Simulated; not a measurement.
# V_P (site 2) in NaP (P2_12_12_1), charge 0, part 2 of 2

Wanted: the geometry of V_P (site 2) at charge 0 in NaP (P2_12_12_1), and the states that it brings. We take a cell of 64 host atoms with 1 P taken out.

Plane-wave PAW DFT, PBEsol; relaxation and single points of a defect supercell.

So far: The starting structure; Relaxation, PBEsol.

### 3. Levels and charges at this geometry

Level of this step: plane-wave PAW DFT, PBEsol; single point of a neutral defect supercell on the structure relaxed with PBEsol.

This run also reports how far each state near the gap is spread, and the spin density at the nuclei.

The input, q0_M1.point/input.yaml:

```yaml
crystal:
  checkpoint: "../q0_M1.relax.run"
  host: checkpoint
basis:
  ecutwfc: 420
  xc_grid: 2
hamiltonian:
  xc: pbesol
kpoints:
  mp_grid: { grid: [1, 1, 1] }
magnetization:
  spin_polarized: true
  initial_magnetization: 1
  spin_locking: { lock_magnetization: hard }
scf:
  occupations: { method: fixed }
  max_iter: 100
output:
  forces: true
  eigenvalues: true
  charged_corrections:
    epsilon: [10.88, 7.25, 7.2]
    static_epsilon: [16.23, 16.62, 12.17]
    defect_position: [0.46861, 0.48174, 0.33376]
  eigenstates: { localisation: true }
  populations: true
  efg: {}
checkpoint:
  read: "../q0_M1.relax.run"
  write: "../q0_M1.point.run"
  compress: false
  write_wavefunctions: false
  write_every: 100000
```

Started as:

```bash
> dft run input.yaml --threads 4 --pin off --max-ram 6594MiB --backend cpu --events-out ev --progress --plain --runs-dir out
```

Numbers of over 12 decimals in the logs are rounded to 6 here.

What it wrote:

```text
[...]
crystal.checkpoint: the structure is that of <dir>, a `relax` run, at its step 5: its result, under pbesol at a charge of 0 e; 63 atoms read, 0 with a starting moment; crystal.structure_sha256 for this input is
[...]
Crystal: 63 atoms, lattice volume = 1350.513 Å³
Basis set: ecut = 420 eV, 26439 PW (Γ), exchange–correlation on 180×180×180 points (8 copies of the dense FFT grid, shifted against one another)
Bands: 285, of which v1, the nominal top of the filled ones, is band 222 counted from 1 (221 counted from 0)
Symmetry: 1 space group operations
[...]
k-points: 1
[...]
Stability of the state it starts from, as read at its close in the collinear treatment: not read negative (Ritz values of 1 − χ₀K, real part plus size of imaginary part, from 1.0 to 1.1, by its mixing steps under no symmetry); [...]
Starting moments: Σ|m| = 1 μB on 63 of 63 sites; this step starts from the density that it was given
[...]
SCF iter   1: F=—  HF=-70192.344919 eV  |F-HF|=—  |Δ(HF+E_count)|=         —  Δρ=3.39e-7 (↑3.20e-7 ↓3.39e-7)  dr2=1.41e-8  dr2_m=4.80e-11  M=1.000 μB ∫|m|=1.136 μB  β_m=0.30  ethr=1.00e-11  ⟨swp⟩=3.5  Hψ=1381  notcnv=0
[...]
SCF iter   2: F=-70192.344919 eV  HF=-70192.344919 eV  |F-HF|=9.75e-10  |Δ(HF+E_count)|=  2.47e-10  Δρ=2.33e-7 (↑2.33e-7 ↓2.33e-7)  dr2=5.46e-9  dr2_m=1.28e-11  M=1.000 μB ∫|m|=1.136 μB  ethr=3.18e-12  ⟨swp⟩=2.0  Hψ=637  notcnv=0
SCF 1 converged in 2 iterations: F = -70192.344919 eV  dr2 = 5.46e-9
[...]
SCF converged after 2 iterations
[...]
Magnetization: 1.0000 μB (222.0000 up, 221.0000 down)
Absolute magnetization: 1.1383 μB (∫|ρ↑−ρ↓|, with the PAW one-centre terms)
[...]
Per-site moments (μB) at R_I (Å): [(0.000112187, 1.194576), (0.00084683, 1.181497), (0.000320121, 1.150055), [... 60 left out ...]
Free energy (F): -70192.344919 eV
[...]
Internal energy: -70192.344919 eV  (E = F + TS)
E sigma→0 (E₀):  -70192.344919 eV
Fermi energy:    5.020877 (↑ 5.020877, ↓ 4.667876) eV
[...]
--- Forces (eV/Å), atoms counted from 1 ---
  atom   1  Na    -0.00128126     0.00194600     0.00402852
  atom   2  Na     0.00359212    -0.00099368    -0.00103404
  atom   3  Na    -0.00399628    -0.00010054     0.00080313
  atom   4  Na    -0.00364293    -0.00162439     0.00475998
  atom   5  Na    -0.00225348    -0.00414615    -0.00431143
  [... 3 atoms left out ...]
  atom   9  Na    -0.00072776     0.00058352    -0.00122439
  [... 9 atoms left out ...]
  atom  19  Na     0.00306835     0.00620693     0.00206911
  [... 2 atoms left out ...]
  atom  22  Na    -0.00314826    -0.00787822     0.00100567
  [... 1 atom left out ...]
  atom  24  Na     0.00244970     0.00334989    -0.00218517
  [... 7 atoms left out ...]
  atom  32  Na    -0.00056388     0.00067579     0.00353782
  [... 1 atom left out ...]
  atom  34  P     -0.00067870     0.01399626    -0.00189530
  [... 2 atoms left out ...]
  atom  37  P      0.00226181    -0.00746732     0.00142609
  [... 26 atoms left out ...]
  max |Σ_I F_I| component: 5.41e-5 eV/Å
--- PAW observables at the nuclei: V_zz in 10²¹ V/m², potentials from the cell's mean, atoms counted from 1 ---
  [... 4 lines on atoms farther from the defect left out ...]
  atom   3  Na V_zz =    -0.863419   η = 0.8260   by run symmetry: allowed
            electrostatic potential = -975.782009 V   contact ρ = 5877.149466 e/Å³   contact ρ_s (e/Å³): all electrons -0.016664, valence -0.016083
  atom   4  Na V_zz =    -1.213050   η = 0.8852   by run symmetry: allowed
[...]
atom   5  Na V_zz =    +1.052947   η = 0.8534   by run symmetry: allowed
[...]
atom   9  Na V_zz =    -0.663868   η = 0.4667   by run symmetry: allowed
[...]
atom  19  Na V_zz =    +0.646890   η = 0.4209   by run symmetry: allowed
[...]
atom  22  Na V_zz =    +0.363551   η = 0.6621   by run symmetry: allowed
[...]
atom  24  Na V_zz =    +0.381159   η = 0.6589   by run symmetry: allowed
[...]
atom  32  Na V_zz =    -0.681980   η = 0.8287   by run symmetry: allowed
[...]
atom  34  P  V_zz =    -6.917755   η = 0.9859   by run symmetry: allowed
[...]
atom  37  P  V_zz =    +6.980437   η = 0.9292   by run symmetry: allowed
[...]
--- Band table (eV) ---
[...]
--- Löwdin populations: 63 sites ---
  site symbol       q [e]    m [muB]
     0     Na      8.3860     0.0009
     1     Na      8.3845     0.0038
     2     Na      8.4183    -0.0006
     3     Na      8.4184    -0.0018
     4     Na      8.3802    -0.0013
  [... 3 atoms left out ...]
     8     Na      8.3855     0.0072
  [... 9 atoms left out ...]
    18     Na      8.3818    -0.0006
  [... 2 atoms left out ...]
    21     Na      8.3857     0.0007
  [... 1 atom left out ...]
    23     Na      8.3797     0.0056
  [... 7 atoms left out ...]
    31     Na      8.3584    -0.0001
  [... 1 atom left out ...]
    33      P      5.8623     0.2666
  [... 2 atoms left out ...]
    36      P      5.8682     0.2571
  [... 26 atoms left out ...]
  spilling = 0.006803 (of n_electrons = 443.000000)
```

The job ended after 20 s (4 threads of Arm Neoverse V2, shared host; peak memory 2.4 GiB; 74 s of CPU time).

States next to the filling edge at the first k-point, on the run's own zero (eigenstates.tsv). The participation number counts the atoms that a state is spread over, of 63; bands count from 0.

| spin | band | energy (eV) | occupation | participation | largest share on | share |
| --- | --- | --- | --- | --- | --- | --- |
| down | 215 | 4.140 | 1.00 | 35.6 | P54 | 0.07 |
| down | 216 | 4.199 | 1.00 | 22.3 | P60 | 0.08 |
| down | 217 | 4.235 | 1.00 | 31.7 | P49 | 0.08 |
| down | 218 | 4.290 | 1.00 | 37.1 | P63 | 0.06 |
| down | 219 | 4.550 | 1.00 | 18.0 | P37 | 0.13 |
| down | 220 | 4.668 | 1.00 | 39.7 | P34 | 0.08 |
| down | 221 | 5.267 | 0.00 | 11.3 | P34 | 0.19 |
| down | 222 | 5.810 | 0.00 | 54.6 | P62 | 0.03 |
| down | 223 | 6.212 | 0.00 | 36.9 | Na32 | 0.06 |
| down | 224 | 6.280 | 0.00 | 50.5 | P60 | 0.04 |
| down | 225 | 6.373 | 0.00 | 47.5 | Na8 | 0.04 |
| up | 216 | 4.190 | 1.00 | 27.1 | P57 | 0.07 |
| up | 217 | 4.202 | 1.00 | 34.2 | P49 | 0.07 |
| up | 218 | 4.254 | 1.00 | 36.8 | P63 | 0.06 |
| up | 219 | 4.422 | 1.00 | 25.6 | P52 | 0.09 |
| up | 220 | 4.620 | 1.00 | 40.5 | P34 | 0.08 |
| up | 221 | 5.021 | 1.00 | 13.5 | P37 | 0.16 |
| up | 222 | 5.794 | 0.00 | 54.8 | P62 | 0.03 |
| up | 223 | 6.198 | 0.00 | 36.4 | Na32 | 0.06 |
| up | 224 | 6.269 | 0.00 | 50.4 | P60 | 0.04 |
| up | 225 | 6.365 | 0.00 | 48.0 | Na8 | 0.04 |
| up | 226 | 6.474 | 0.00 | 41.2 | P63 | 0.05 |

Under PBEsol at the zone centre alone, the highest filled state is spin up, spread over 13 of 63 atoms, and the lowest empty one, 0.25 eV above it, is spin down, spread over 11 of 63 atoms.

Valence electrons by atom (Löwdin), nearest atoms first, with the excess over far atoms of the same element, which can also hold differences between inequivalent host sites (the log counts sites from 0):

| atom | distance from the centre (Å) | electrons | excess |
| --- | --- | --- | --- |
| P37 | 2.20 | 5.868 | 0.347 |
| P34 | 2.31 | 5.862 | 0.341 |
| Na19 | 2.69 | 8.382 | -0.002 |
| Na22 | 2.89 | 8.386 | 0.002 |
| Na3 | 2.99 | 8.418 | 0.034 |
| Na4 | 3.08 | 8.418 | 0.034 |
| Na32 | 3.13 | 8.358 | -0.026 |
| Na5 | 3.40 | 8.380 | -0.004 |

The largest moments in the atoms' spheres: P34 0.10, P37 0.10, P53 0.04, P52 0.04, P50 0.01, P35 0.01 μB.

Contact couplings A = (2/3) μ0 ge μB gN μN ρs / (2S h), for each element's most abundant magnetic isotope:

| atom | isotope | distance from the centre (Å) | contact spin density (e/Å³) | A (MHz) |
| --- | --- | --- | --- | --- |
| P34 | 31P | 2.31 | 0.391 | 104.9 |
| P37 | 31P | 2.20 | 0.234 | 62.7 |
| P50 | 31P | 5.92 | 0.161 | 43.1 |
| P36 | 31P | 5.60 | 0.127 | 34.2 |
| P56 | 31P | 5.60 | 0.0967 | 26.0 |
| P49 | 31P | 5.52 | -0.0681 | -18.3 |
| Na9 | 23Na | 3.66 | 0.1000 | 17.5 |
| P38 | 31P | 4.72 | 0.0641 | 17.2 |
| P41 | 31P | 6.99 | 0.0567 | 15.2 |
| P40 | 31P | 6.16 | 0.0479 | 12.8 |

### 4. Outcome

| Item | Value |
| --- | --- |
| charge | 0 |
| total moment | 1.00 μB, locked in the input |
| energy gained in the first finished relaxation of this state as set up | 0.42 eV, from the randomly displaced start |
| largest displacement from the ideal sites | 0.31 Å |
| atoms nearest to the centre | P 2.20, P 2.31, Na 2.69, Na 2.89, Na 2.99, Na 3.08, Na 3.13 Å |
| highest filled state at the first k-point | spin up, spread over 13 of 63 atoms |
| lowest empty state at the first k-point | 0.25 eV above it, spin down, spread over 11 of 63 atoms |
| largest contact hyperfine coupling | 105 MHz (31P, P34) |

What this shows: At charge 0 the cell relaxes by 0.42 eV from its start (a figure that depends in part on that start) in its first finished relaxation; after the last one (PBEsol) atoms stand up to 0.31 Å from the ideal sites; at the first k-point the highest filled state is spread over 13 of 63 atoms and the lowest empty one lies 0.25 eV above it. The energy fell by 0.416 eV from the randomly displaced start; against the sites as typed, Na11 ends farthest off, by 0.31 Å, once the mean shift is taken out. What this leaves open: sampling at the zone centre alone can move energies of charged and open-shell states by tenths of an eV or more in cells of this size; PBEsol makes the gap too small and tends to spread out bound carriers.

[Logs are printed without paths, hosts, clocks, repeated set-up lines and the standing remarks that a program may print on its own settings, such as how far it seeks lower states.]

[Hosts, paths, dates, database ids (printed as entryN), source tags and the programs' standing remarks are cut or masked in the printed files.]

[A defect's name tells the site on which it was built; relaxed atoms can leave that site.]

[For some hosts the program warned that the k-mesh of the response run may be too coarse for force constants and the static dielectric constant; such warnings are not shown here.]
